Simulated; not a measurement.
**Rb3P11 (Pbcn): relaxation for a chemical potential**

Wanted: Rb3P11 (Pbcn) at rest, in the settings of the defect cells.

Main program and level: unnamed code; plane-wave PAW DFT, PBEsol; relaxation of a reference phase for chemical potentials; PAW set soft_1.

## (1) The starting structure

The cell holds 56 atoms: 12 Rb and 44 P. Cell: a = 10.881 Å, b = 14.440 Å, c = 10.813 Å, α = 90.0°, β = 90.0°, γ = 90.0°.

## (2) Reference phase

Lattice and positions are set free, within the symmetry that the program keeps.

Input file pbesol/input.yaml:

```yaml
crystal:
  lattice:
    - [10.8810024, 0.0, 0.0]
    - [0.0, 14.4398558, 0.0]
    - [0.0, 0.0, 10.8132947]
  atoms:
    - { symbol: Rb, position: [0.0, 0.29233916, 0.75] }
    - { symbol: Rb, position: [0.5, 0.20766084, 0.25] }
    - { symbol: Rb, position: [0.0, 0.70766084, 0.25] }
    - { symbol: Rb, position: [0.5, 0.79233916, 0.75] }
    - { symbol: Rb, position: [0.22803043, 0.98999297, 0.42894827] }
    - { symbol: Rb, position: [0.27196957, 0.51000703, 0.92894827] }
    - { symbol: Rb, position: [0.72803043, 0.51000703, 0.57105173] }
    - { symbol: Rb, position: [0.77196957, 0.98999297, 0.07105173] }
    - { symbol: Rb, position: [0.77196957, 0.01000703, 0.57105173] }
    - { symbol: Rb, position: [0.72803043, 0.48999297, 0.07105173] }
    - { symbol: Rb, position: [0.27196957, 0.48999297, 0.42894827] }
    - { symbol: Rb, position: [0.22803043, 0.01000703, 0.92894827] }
    - { symbol: P, position: [0.0, 0.53313296, 0.75] }
    - { symbol: P, position: [0.5, 0.96686704, 0.25] }
    - { symbol: P, position: [0.0, 0.46686704, 0.25] }
    - { symbol: P, position: [0.5, 0.03313296, 0.75] }
    - { symbol: P, position: [0.50728049, 0.65925414, 0.01374601] }
    - { symbol: P, position: [0.99271951, 0.84074586, 0.51374601] }
    - { symbol: P, position: [0.00728049, 0.84074586, 0.98625399] }
    - { symbol: P, position: [0.49271951, 0.65925414, 0.48625399] }
    - { symbol: P, position: [0.49271951, 0.34074586, 0.98625399] }
    - { symbol: P, position: [0.00728049, 0.15925414, 0.48625399] }
    - { symbol: P, position: [0.99271951, 0.15925414, 0.01374601] }
    - { symbol: P, position: [0.50728049, 0.34074586, 0.51374601] }
    - { symbol: P, position: [0.32603097, 0.76296137, 0.24587467] }
    - { symbol: P, position: [0.17396903, 0.73703863, 0.74587467] }
    - { symbol: P, position: [0.82603097, 0.73703863, 0.75412533] }
    - { symbol: P, position: [0.67396903, 0.76296137, 0.25412533] }
    - { symbol: P, position: [0.67396903, 0.23703863, 0.75412533] }
    - { symbol: P, position: [0.82603097, 0.26296137, 0.25412533] }
    - { symbol: P, position: [0.17396903, 0.26296137, 0.24587467] }
    - { symbol: P, position: [0.32603097, 0.23703863, 0.74587467] }
    - { symbol: P, position: [0.41388191, 0.7894251, 0.43095495] }
    - { symbol: P, position: [0.08611809, 0.7105749, 0.93095495] }
    - { symbol: P, position: [0.91388191, 0.7105749, 0.56904505] }
    - { symbol: P, position: [0.58611809, 0.7894251, 0.06904505] }
    - { symbol: P, position: [0.58611809, 0.2105749, 0.56904505] }
    - { symbol: P, position: [0.91388191, 0.2894251, 0.06904505] }
    - { symbol: P, position: [0.08611809, 0.2894251, 0.43095495] }
    - { symbol: P, position: [0.41388191, 0.2105749, 0.93095495] }
    - { symbol: P, position: [0.42007392, 0.86750388, 0.12399029] }
    - { symbol: P, position: [0.07992608, 0.63249612, 0.62399029] }
    - { symbol: P, position: [0.92007392, 0.63249612, 0.87600971] }
    - { symbol: P, position: [0.57992608, 0.86750388, 0.37600971] }
    - { symbol: P, position: [0.57992608, 0.13249612, 0.87600971] }
    - { symbol: P, position: [0.92007392, 0.36750388, 0.37600971] }
    - { symbol: P, position: [0.07992608, 0.36750388, 0.12399029] }
    - { symbol: P, position: [0.42007392, 0.13249612, 0.62399029] }
    - { symbol: P, position: [0.41928757, 0.63039722, 0.18776784] }
    - { symbol: P, position: [0.08071243, 0.86960278, 0.68776784] }
    - { symbol: P, position: [0.91928757, 0.86960278, 0.81223216] }
    - { symbol: P, position: [0.58071243, 0.63039722, 0.31223216] }
    - { symbol: P, position: [0.58071243, 0.36960278, 0.81223216] }
    - { symbol: P, position: [0.91928757, 0.13039722, 0.31223216] }
    - { symbol: P, position: [0.08071243, 0.13039722, 0.18776784] }
    - { symbol: P, position: [0.41928757, 0.36960278, 0.68776784] }
basis:
  ecutwfc: 420
  xc_grid: 2
hamiltonian:
  xc: pbesol
  pseudopotentials: { kind: paw, paw: { folder: soft_1 }, xc_functional: pbe }
kpoints:
  mp_grid: { grid: [3, 2, 3] }
scf:
  occupations: { method: fermi_dirac, width: 0.01 }
  max_iter: 150
output:
  forces: true
  stress: true
relax:
  f_tol: 0.01
  max_steps: 60
  cell: {}
checkpoint:
  write: "../pbesol.run"
  compress: false
  write_wavefunctions: false
  write_every: 100000
```

Launch:

```console
> dft run input.yaml --threads 4 --pin off --max-ram 7536MiB --backend cpu --events-out ev --progress --plain --runs-dir out
```

Numbers of over 12 decimals in the logs are rounded to 6 here.

The program printed:

```text
[... repeated set-up lines and file paths are left out, and long positions are rounded to six places ...]
Engine: dft, aarch64-unknown-linux-gnu
Pseudopotentials: kind: paw
Pseudopotential: Rb, paw, valence charge 9, recommended cutoff 420 eV (normal), soft_1/Rb.paw
Pseudopotential: P, paw, valence charge 5, recommended cutoff 420 eV (normal), soft_1/P.paw
Functional definition: PBEsol
  exchange = pbesol_x
  correlation = pbesol_c
Crystal: 56 atoms, lattice volume = 1698.986 Å³
Basis set: ecut = 420 eV, 33233 PW (Γ), exchange–correlation on 150×200×150 points (8 copies of the dense FFT grid, shifted against one another)
Bands: 220, of which v1, the nominal top of the filled ones, is band 164 counted from 1 (163 counted from 0)
Symmetry: 8 space group operations
Space group: Pbcn (ITA 60), of the structure as read, at distance tolerance 1.2e-4 Å
k-points: 8 of 18
Non-local potential: Rb, projectors of the file, l = 0: 3, l = 1: 2, l = 2: 2
Non-local potential: P, projectors of the file, l = 0: 2, l = 1: 2, l = 2: 1
PAW form: soft (Blöchl's): semilocal exchange-correlation on the pseudo side does not see the compensation charge
PAW frozen core: Rb, regenerated for the run's functional, and the local potential with it (the file was generated under x = pbe(κ = 0.804, μ = 0.219515), c = pbe(β = 0.066725))
PAW frozen core: P, regenerated for the run's functional, and the local potential with it (the file was generated under x = pbe(κ = 0.804, μ = 0.219515), c = pbe(β = 0.066725))
PAW one-centre angular grid: Rb, 110 points (default); XC on 64 Gauss nodes
PAW one-centre angular grid: P, 110 points (default); XC on 64 Gauss nodes
Initial density: superposition of atomic densities (chi_scale 0.1, normalization cell, long waves kept (reshape's long-wave potential 0.07 eV rms))
Initial wavefunctions: pseudopotential atomic-orbital guess
Functional: x = pbesol(κ = 0.804, μ = 0.123457), c = pbesol(β = 0.046)
SCF iter   1: F=—  HF=-71194.218282 eV  |F-HF|=—  |Δ(HF+E_count)|=         —  Δρ=3.32e-2  dr2=4.14e1  ethr=3.10e-3  ⟨swp⟩=9.1  Hψ=9697  notcnv=0  defer=161
preconditioner: auto → Resta (q_TF=auto, 2.074 Å⁻¹)  ε∞=3.4  [insulator: Δε(μ)=2.198 eV  Ē_g=10.092 eV  σ=0.010 eV  W_gap=1.00  n_scr=244 (ndim 8)  ℏωp=15.7 eV  f_vac=0.003  D(μ)=0.00/eV (n_scr^D=0)  ε∞_Penn≈3.4]
SCF iter   2: F=—  HF=-71184.360400 eV  |F-HF|=—  |Δ(HF+E_count)|=    9.86e0  Δρ=1.57e-2  dr2=5.04e0  ethr=3.10e-3  ⟨swp⟩=5.0  Hψ=4186  notcnv=0  defer=368
SCF iter   3: F=—  HF=-71182.813574 eV  |F-HF|=—  |Δ(HF+E_count)|=    1.55e0  Δρ=5.57e-3  dr2=7.77e-1  ethr=1.54e-3  ⟨swp⟩=2.4  Hψ=2357  notcnv=0  defer=368
SCF iter   4: F=—  HF=-71182.708497 eV  |F-HF|=—  |Δ(HF+E_count)|=   1.05e-1  Δρ=1.31e-3  dr2=4.46e-2  ethr=2.37e-4  ⟨swp⟩=3.9  Hψ=2666  notcnv=0  defer=368
SCF iter   5: F=—  HF=-71182.741782 eV  |F-HF|=—  |Δ(HF+E_count)|=   3.33e-2  Δρ=4.20e-4  dr2=9.22e-3  ethr=1.36e-5  ⟨swp⟩=3.6  Hψ=2883  notcnv=0  defer=368
SCF iter   6: F=—  HF=-71182.744419 eV  |F-HF|=—  |Δ(HF+E_count)|=   2.64e-3  Δρ=1.61e-4  dr2=1.18e-3  ethr=2.81e-6  ⟨swp⟩=2.6  Hψ=2930  notcnv=0  defer=368
SCF iter   7: F=—  HF=-71182.745951 eV  |F-HF|=—  |Δ(HF+E_count)|=   1.53e-3  Δρ=6.78e-5  dr2=2.32e-4  ethr=3.60e-7  ⟨swp⟩=2.0  Hψ=2559  notcnv=0  defer=368
SCF iter   8: F=—  HF=-71182.746108 eV  |F-HF|=—  |Δ(HF+E_count)|=   1.57e-4  Δρ=2.28e-5  dr2=2.39e-5  ethr=7.06e-8  ⟨swp⟩=2.4  Hψ=2483  notcnv=0  defer=368
SCF iter   9: F=—  HF=-71182.744384 eV  |F-HF|=—  |Δ(HF+E_count)|=   1.72e-3  Δρ=1.09e-5  dr2=4.86e-6  ethr=7.28e-9  ⟨swp⟩=2.0  Hψ=3072  notcnv=0  defer=368
SCF iter  10: F=—  HF=-71182.744389 eV  |F-HF|=—  |Δ(HF+E_count)|=   5.04e-6  Δρ=3.36e-6  dr2=4.44e-7  ethr=1.48e-9  ⟨swp⟩=2.0  Hψ=2462  notcnv=0  defer=368
SCF iter  11: F=-71182.744389 eV  HF=-71182.744389 eV  |F-HF|=7.66e-8  |Δ(HF+E_count)|=   6.65e-7  Δρ=1.15e-6  dr2=5.14e-8  ethr=3.05e-11  ⟨swp⟩=6.0  Hψ=6468  notcnv=0
SCF 1 converged in 11 iterations: F = -71182.744389 eV  dr2 = 5.14e-8
  greatest PAW one-centre occupation: 0.973 electrons in one spin orbital (limit 2), on the Rb atom at site 11 (counted from 0), in its partial waves of l = 0
relax step   1: F+E_penalty+E_count = -71182.74438947 eV  Δ(F+E_penalty+E_count) = +0.000e0 eV  max|allowed force component| = 1.603e-1 eV/Å  Δτ_max = 0.0000 Å  P = -0.069 GPa  Ω = 1698.986 Å³  (11 SCF iters, dr2 threshold 1.00e-7 eV, accepted)
[... the SCF cycles and remarks between the steps are left out from here to the last step ...]
relax step   2: F+E_penalty+E_count = -71182.81391163 eV  Δ(F+E_penalty+E_count) = -6.952e-2 eV  max|allowed force component| = 9.518e-2 eV/Å  Δτ_max = 0.0216 Å  P = -0.099 GPa  Ω = 1674.600 Å³  energy of the carried Pulay correction = +7.414e-4 eV  (6 SCF iters, dr2 threshold 1.61e-6 eV, accepted)
relax step   3: F+E_penalty+E_count = -71182.83880457 eV  Δ(F+E_penalty+E_count) = -2.489e-2 eV  max|allowed force component| = 7.700e-2 eV/Å  Δτ_max = 0.0390 Å  P = -0.021 GPa  Ω = 1641.397 Å³  energy of the carried Pulay correction = +1.768e-3 eV  (7 SCF iters, dr2 threshold 5.66e-7 eV, accepted)
relax step   4: F+E_penalty+E_count = -71182.84385239 eV  Δ(F+E_penalty+E_count) = -5.048e-3 eV  max|allowed force component| = 1.631e-2 eV/Å  Δτ_max = 0.0160 Å  P = +0.005 GPa  Ω = 1642.147 Å³  energy of the carried Pulay correction = +1.745e-3 eV  (6 SCF iters, dr2 threshold 3.71e-7 eV, accepted)
relax step   5: F+E_penalty+E_count = -71182.84495844 eV  Δ(F+E_penalty+E_count) = -1.106e-3 eV  max|allowed force component| = 1.020e-2 eV/Å  Δτ_max = 0.0071 Å  P = -0.000 GPa  Ω = 1642.899 Å³  energy of the carried Pulay correction = +1.721e-3 eV  (6 SCF iters, dr2 threshold 1.66e-8 eV, accepted)
relax step   6: F+E_penalty+E_count = -71182.84935092 eV  Δ(F+E_penalty+E_count) = -4.392e-3 eV  max|allowed force component| = 1.280e-2 eV/Å  Δτ_max = 0.0432 Å  P = +0.006 GPa  Ω = 1639.779 Å³  energy of the carried Pulay correction = +1.819e-3 eV  (9 SCF iters, dr2 threshold 6.50e-9 eV, accepted)
relax step   7: F+E_penalty+E_count = -71182.84522752 eV  Δ(F+E_penalty+E_count) = +4.123e-3 eV  max|allowed force component| = 6.403e-2 eV/Å  Δτ_max = 0.0471 Å  P = +0.021 GPa  Ω = 1632.188 Å³  energy of the carried Pulay correction = +2.057e-3 eV  (8 SCF iters, dr2 threshold 1.02e-8 eV, rejected (line search))
relax step   8: F+E_penalty+E_count = -71182.85300534 eV  Δ(F+E_penalty+E_count) = -3.654e-3 eV  max|allowed force component| = 7.950e-3 eV/Å  Δτ_max = 0.0229 Å  P = +0.006 GPa  Ω = 1637.685 Å³  energy of the carried Pulay correction = +1.884e-3 eV  (9 SCF iters, accepted)
[...]
Internal energy: -71182.853755 eV  (E = F + TS)
E sigma→0 (E₀):  -71182.853755 eV
Fermi energy:    4.710171 eV
--- Per-component energies (eV) ---
  E_band       = -1347.975357
  E_kinetic    = 5188.297629
  E_local      = -12514.484886  (includes V_loc(G=0)·N_el)
  E_nonlocal   = 3704.532320
  E_hartree    = 3664.360019
  E_xc         = -4642.147271
  E_vxc        = -4220.634934  (∫ρ·V_xc dr)
  E_paw        = -54782.848718  (= ΣΔE_a)
  E_vpaw       = -834.405754  (= ΣTr[D̂ρ^β])
  E_aug_tail   = -0.000233  (compensation charges beyond the density's cutoff)
  E_ewald      = -11804.074899
  E_core_change = 3.512285  (= ΣΔE_core)
  E_smearing   = -0.000000  (= −TS)
  E_closure    = 0.000000  (closes the sum)
  Σ components = -71182.853755   (vs F -71182.853755, Δ=0.00e0)
--- Forces (eV/Å), atoms counted from 1 ---
  atom   1  Rb    -0.00000000     0.00019974     0.00000000
  atom   2  Rb    -0.00000000    -0.00019974     0.00000000
  atom   3  Rb     0.00000000    -0.00019974    -0.00000000
  atom   4  Rb     0.00000000     0.00019974    -0.00000000
  atom   5  Rb    -0.00054337     0.00019454    -0.00048380
  atom   6  Rb     0.00054337    -0.00019454    -0.00048380
  atom   7  Rb    -0.00054337    -0.00019454     0.00048380
  atom   8  Rb     0.00054337     0.00019454     0.00048380
  atom   9  Rb     0.00054337    -0.00019454     0.00048380
  atom  10  Rb    -0.00054337     0.00019454     0.00048380
  atom  11  Rb     0.00054337     0.00019454    -0.00048380
  atom  12  Rb    -0.00054337    -0.00019454    -0.00048380
  atom  13  P     -0.00000000    -0.00412712     0.00000000
  atom  14  P      0.00000000     0.00412712    -0.00000000
  atom  15  P      0.00000000     0.00412712    -0.00000000
  atom  16  P     -0.00000000    -0.00412712     0.00000000
  atom  17  P      0.00177892    -0.00288343    -0.00455606
  atom  18  P     -0.00177892     0.00288343    -0.00455606
  atom  19  P      0.00177892     0.00288343     0.00455606
  atom  20  P     -0.00177892    -0.00288343     0.00455606
  atom  21  P     -0.00177892     0.00288343     0.00455606
  atom  22  P      0.00177892    -0.00288343     0.00455606
  atom  23  P     -0.00177892    -0.00288343    -0.00455606
  atom  24  P      0.00177892     0.00288343    -0.00455606
  atom  25  P      0.00299827     0.00266659    -0.00090019
  atom  26  P     -0.00299827    -0.00266659    -0.00090019
  atom  27  P      0.00299827    -0.00266659     0.00090019
  atom  28  P     -0.00299827     0.00266659     0.00090019
  atom  29  P     -0.00299827    -0.00266659     0.00090019
  atom  30  P      0.00299827     0.00266659     0.00090019
  atom  31  P     -0.00299827     0.00266659    -0.00090019
  atom  32  P      0.00299827    -0.00266659    -0.00090019
  atom  33  P     -0.00028825     0.00218551     0.00003476
  atom  34  P      0.00028825    -0.00218551     0.00003476
  atom  35  P     -0.00028825    -0.00218551    -0.00003476
  atom  36  P      0.00028825     0.00218551    -0.00003476
  atom  37  P      0.00028825    -0.00218551    -0.00003476
  atom  38  P     -0.00028825     0.00218551    -0.00003476
  atom  39  P      0.00028825     0.00218551     0.00003476
  atom  40  P     -0.00028825    -0.00218551     0.00003476
[...]
atom  45  P      0.00562752     0.00573574    -0.00059262
  atom  46  P     -0.00562752    -0.00573574    -0.00059262
  atom  47  P      0.00562752    -0.00573574     0.00059262
  atom  48  P     -0.00562752     0.00573574     0.00059262
  atom  49  P     -0.00405775     0.00268308     0.00122712
  atom  50  P      0.00405775    -0.00268308     0.00122712
  atom  51  P     -0.00405775    -0.00268308    -0.00122712
  atom  52  P      0.00405775     0.00268308    -0.00122712
  atom  53  P      0.00405775    -0.00268308    -0.00122712
  atom  54  P     -0.00405775     0.00268308    -0.00122712
  atom  55  P      0.00405775     0.00268308     0.00122712
  atom  56  P     -0.00405775    -0.00268308     0.00122712
  max |Σ_I F_I| component: 2.60e-18 eV/Å
--- Stress (GPa, compression-positive) ---
       -0.006476      -0.000000       0.000000
       -0.000000      -0.000743      -0.000000
        0.000000      -0.000000       0.001239
  P = ⅓ Tr σ = -0.0020 GPa (-0.020 kbar)
--- Relaxed structure (11 steps of the walk, 9 accepted, 1 SCFs on fresh bases) ---
  F+E_penalty+E_count = -71182.85375477 eV   max|allowed force component| = 5.736e-3 eV/Å   (the final SCF, on the basis selected at the relaxed cell)
  cell:  # Å, volume = 1632.9359 Å³
    - [10.713187, 0, 0]
    - [0, 14.460576, -1.9065111025201226e-17]
    - [0, -1.4276919857033473e-17, 10.540588]
  atoms:
    - { symbol: Rb, position: [0, 0.297672, 0.75] }
    - { symbol: Rb, position: [0.5, 0.202328, 0.25] }
    - { symbol: Rb, position: [0, 0.702328, 0.25] }
    - { symbol: Rb, position: [0.5, 0.797672, 0.75] }
    - { symbol: Rb, position: [0.227791, 0.987778, 0.425851] }
    - { symbol: Rb, position: [0.272209, 0.512222, 0.925851] }
    - { symbol: Rb, position: [0.727791, 0.512222, 0.574149] }
    - { symbol: Rb, position: [0.772209, 0.987778, 0.074149] }
    - { symbol: Rb, position: [0.772209, 0.012222, 0.574149] }
    - { symbol: Rb, position: [0.727791, 0.487778, 0.074149] }
    - { symbol: Rb, position: [0.272209, 0.487778, 0.425851] }
    - { symbol: Rb, position: [0.227791, 0.012222, 0.925851] }
    - { symbol: P, position: [0, 0.535720, 0.75] }
    - { symbol: P, position: [0.5, 0.964280, 0.25] }
    - { symbol: P, position: [0, 0.464280, 0.25] }
    - { symbol: P, position: [0.5, 0.035720, 0.75] }
    - { symbol: P, position: [0.516040, 0.656690, 0.007392] }
    - { symbol: P, position: [0.983960, 0.843310, 0.507392] }
    - { symbol: P, position: [0.016040, 0.843310, 0.992608] }
    - { symbol: P, position: [0.483960, 0.656690, 0.492608] }
    - { symbol: P, position: [0.483960, 0.343310, 0.992608] }
    - { symbol: P, position: [0.016040, 0.156690, 0.492608] }
    - { symbol: P, position: [0.983960, 0.156690, 0.007392] }
    - { symbol: P, position: [0.516040, 0.343310, 0.507392] }
    - { symbol: P, position: [0.322847, 0.760572, 0.238691] }
    - { symbol: P, position: [0.177153, 0.739428, 0.738691] }
    - { symbol: P, position: [0.822847, 0.739428, 0.761309] }
    - { symbol: P, position: [0.677153, 0.760572, 0.261309] }
    - { symbol: P, position: [0.677153, 0.239428, 0.761309] }
    - { symbol: P, position: [0.822847, 0.260572, 0.261309] }
    - { symbol: P, position: [0.177153, 0.260572, 0.238691] }
    - { symbol: P, position: [0.322847, 0.239428, 0.738691] }
    - { symbol: P, position: [0.405085, 0.787002, 0.431811] }
    - { symbol: P, position: [0.094915, 0.712998, 0.931811] }
    - { symbol: P, position: [0.905085, 0.712998, 0.568189] }
    - { symbol: P, position: [0.594915, 0.787002, 0.068189] }
    - { symbol: P, position: [0.594915, 0.212998, 0.568189] }
    - { symbol: P, position: [0.905085, 0.287002, 0.068189] }
    - { symbol: P, position: [0.094915, 0.287002, 0.431811] }
    - { symbol: P, position: [0.405085, 0.212998, 0.931811] }
    - { symbol: P, position: [0.423374, 0.864651, 0.117040] }
    - { symbol: P, position: [0.076626, 0.635349, 0.617040] }
    - { symbol: P, position: [0.923374, 0.635349, 0.882960] }
    - { symbol: P, position: [0.576626, 0.864651, 0.382960] }
    - { symbol: P, position: [0.576626, 0.135349, 0.882960] }
    - { symbol: P, position: [0.923374, 0.364651, 0.382960] }
    - { symbol: P, position: [0.076626, 0.364651, 0.117040] }
    - { symbol: P, position: [0.423374, 0.135349, 0.617040] }
    - { symbol: P, position: [0.419969, 0.628349, 0.183620] }
    - { symbol: P, position: [0.080031, 0.871651, 0.683620] }
    - { symbol: P, position: [0.919969, 0.871651, 0.816380] }
    - { symbol: P, position: [0.580031, 0.628349, 0.316380] }
    - { symbol: P, position: [0.580031, 0.371651, 0.816380] }
    - { symbol: P, position: [0.919969, 0.128349, 0.316380] }
    - { symbol: P, position: [0.080031, 0.128349, 0.183620] }
    - { symbol: P, position: [0.419969, 0.371651, 0.683620] }
[key lines of the parts left out:]
SCF converged after 5 iterations
Free energy (F): -71182.853755 eV
```

Run time: 24 min. Hardware: 4 threads of Arm Neoverse N1, shared host; peak memory 6.8 GiB; 1.6 h of CPU time.

Relaxation path:

| step | energy less that of the first step (eV) | largest force component (eV/Å) | pressure (GPa) | volume (Å³) |
| --- | --- | --- | --- | --- |
| 1 | 0.0000 | 0.1603 | -0.07 | 1698.99 |
| 2 | -0.0695 | 0.0952 | -0.10 | 1674.60 |
| 3 | -0.0944 | 0.0770 | -0.02 | 1641.40 |
| 4 | -0.0995 | 0.0163 | 0.00 | 1642.15 |
| 5 | -0.1006 | 0.0102 | 0.00 | 1642.90 |
| 6 | -0.1050 | 0.0128 | 0.01 | 1639.78 |
| 7 | -0.1008 | 0.0640 | 0.02 | 1632.19 |
| 8 | -0.1086 | 0.0080 | 0.01 | 1637.68 |
| 9 | -0.1104 | 0.0129 | 0.00 | 1634.28 |
| 10 | -0.1078 | 0.0373 | 0.00 | 1629.81 |
| 11 | -0.1108 | 0.0058 | 0.00 | 1632.94 |
| 12* | -0.1094 | 0.0057 | 0.00 | 1632.94 |

Relaxation steps marked * repeat the geometry before them on a plane-wave basis chosen anew for their cell, so energy and pressure can jump there. Relaxation steps 7, 10 were tried and not accepted.

The run keeps the 8 symmetry operations that it works with, so distortions that break them were not tested.

| conventional cell, symmetrised | before | after | change |
| --- | --- | --- | --- |
| a (Å) | 10.881 | 10.713 | -1.5 % |
| b (Å) | 14.440 | 14.461 | +0.1 % |
| c (Å) | 10.813 | 10.541 | -2.5 % |
| volume (Å³/atom) | 30.34 | 29.16 | -3.9 % |

The atoms that moved most (Å, as changes of fractional coordinates times the final cell):

| atom | dx | dy | dz | length |
| --- | --- | --- | --- | --- |
| P21 | -0.094 | 0.037 | 0.067 | 0.121 |
| P19 | 0.094 | 0.037 | 0.067 | 0.121 |
| P24 | 0.094 | 0.037 | -0.067 | 0.121 |
| P17 | 0.094 | -0.037 | -0.067 | 0.121 |
| P20 | -0.094 | -0.037 | 0.067 | 0.121 |
| P23 | -0.094 | -0.037 | -0.067 | 0.121 |
| P22 | 0.094 | -0.037 | 0.067 | 0.121 |
| P18 | -0.094 | 0.037 | -0.067 | 0.121 |

Numbers from this step:

```yaml
energy_per_atom_on_the_program_s_zero: -1271.1224 eV
```

The relaxation ends with a largest force component of 0.0057 eV/Å and a pressure of 0.00 GPa.

## (3) Results

| Quantity | Value |
| --- | --- |
| formation energy from Rb (bcc) and P (black phosphorus) | -0.308 eV/atom |
| volume per atom, start and end | 30.34 and 29.16 Å³ |
| cell vectors at the end, lengths | 10.713, 14.461, 10.541 Å |

The cell shrank by 3.9 % in volume. From the first step to the last the energy fell by 0.109 eV, across changes of basis, and the largest move was 0.12 Å (P21 and 7 other atoms alike). The energy per atom is on the program's own zero and has a meaning only in differences between runs alike.

[Logs are printed without paths, hosts, clocks, repeated set-up lines and the standing remarks that a program may print on its own settings, such as how far it seeks lower states.]

[Elemental Th, Pa, Ac and Ra were run at their measured lattice, without relaxation.]

[Hosts, paths, dates, database ids (printed as entryN), source tags and the programs' standing remarks are cut or masked in the printed files.]
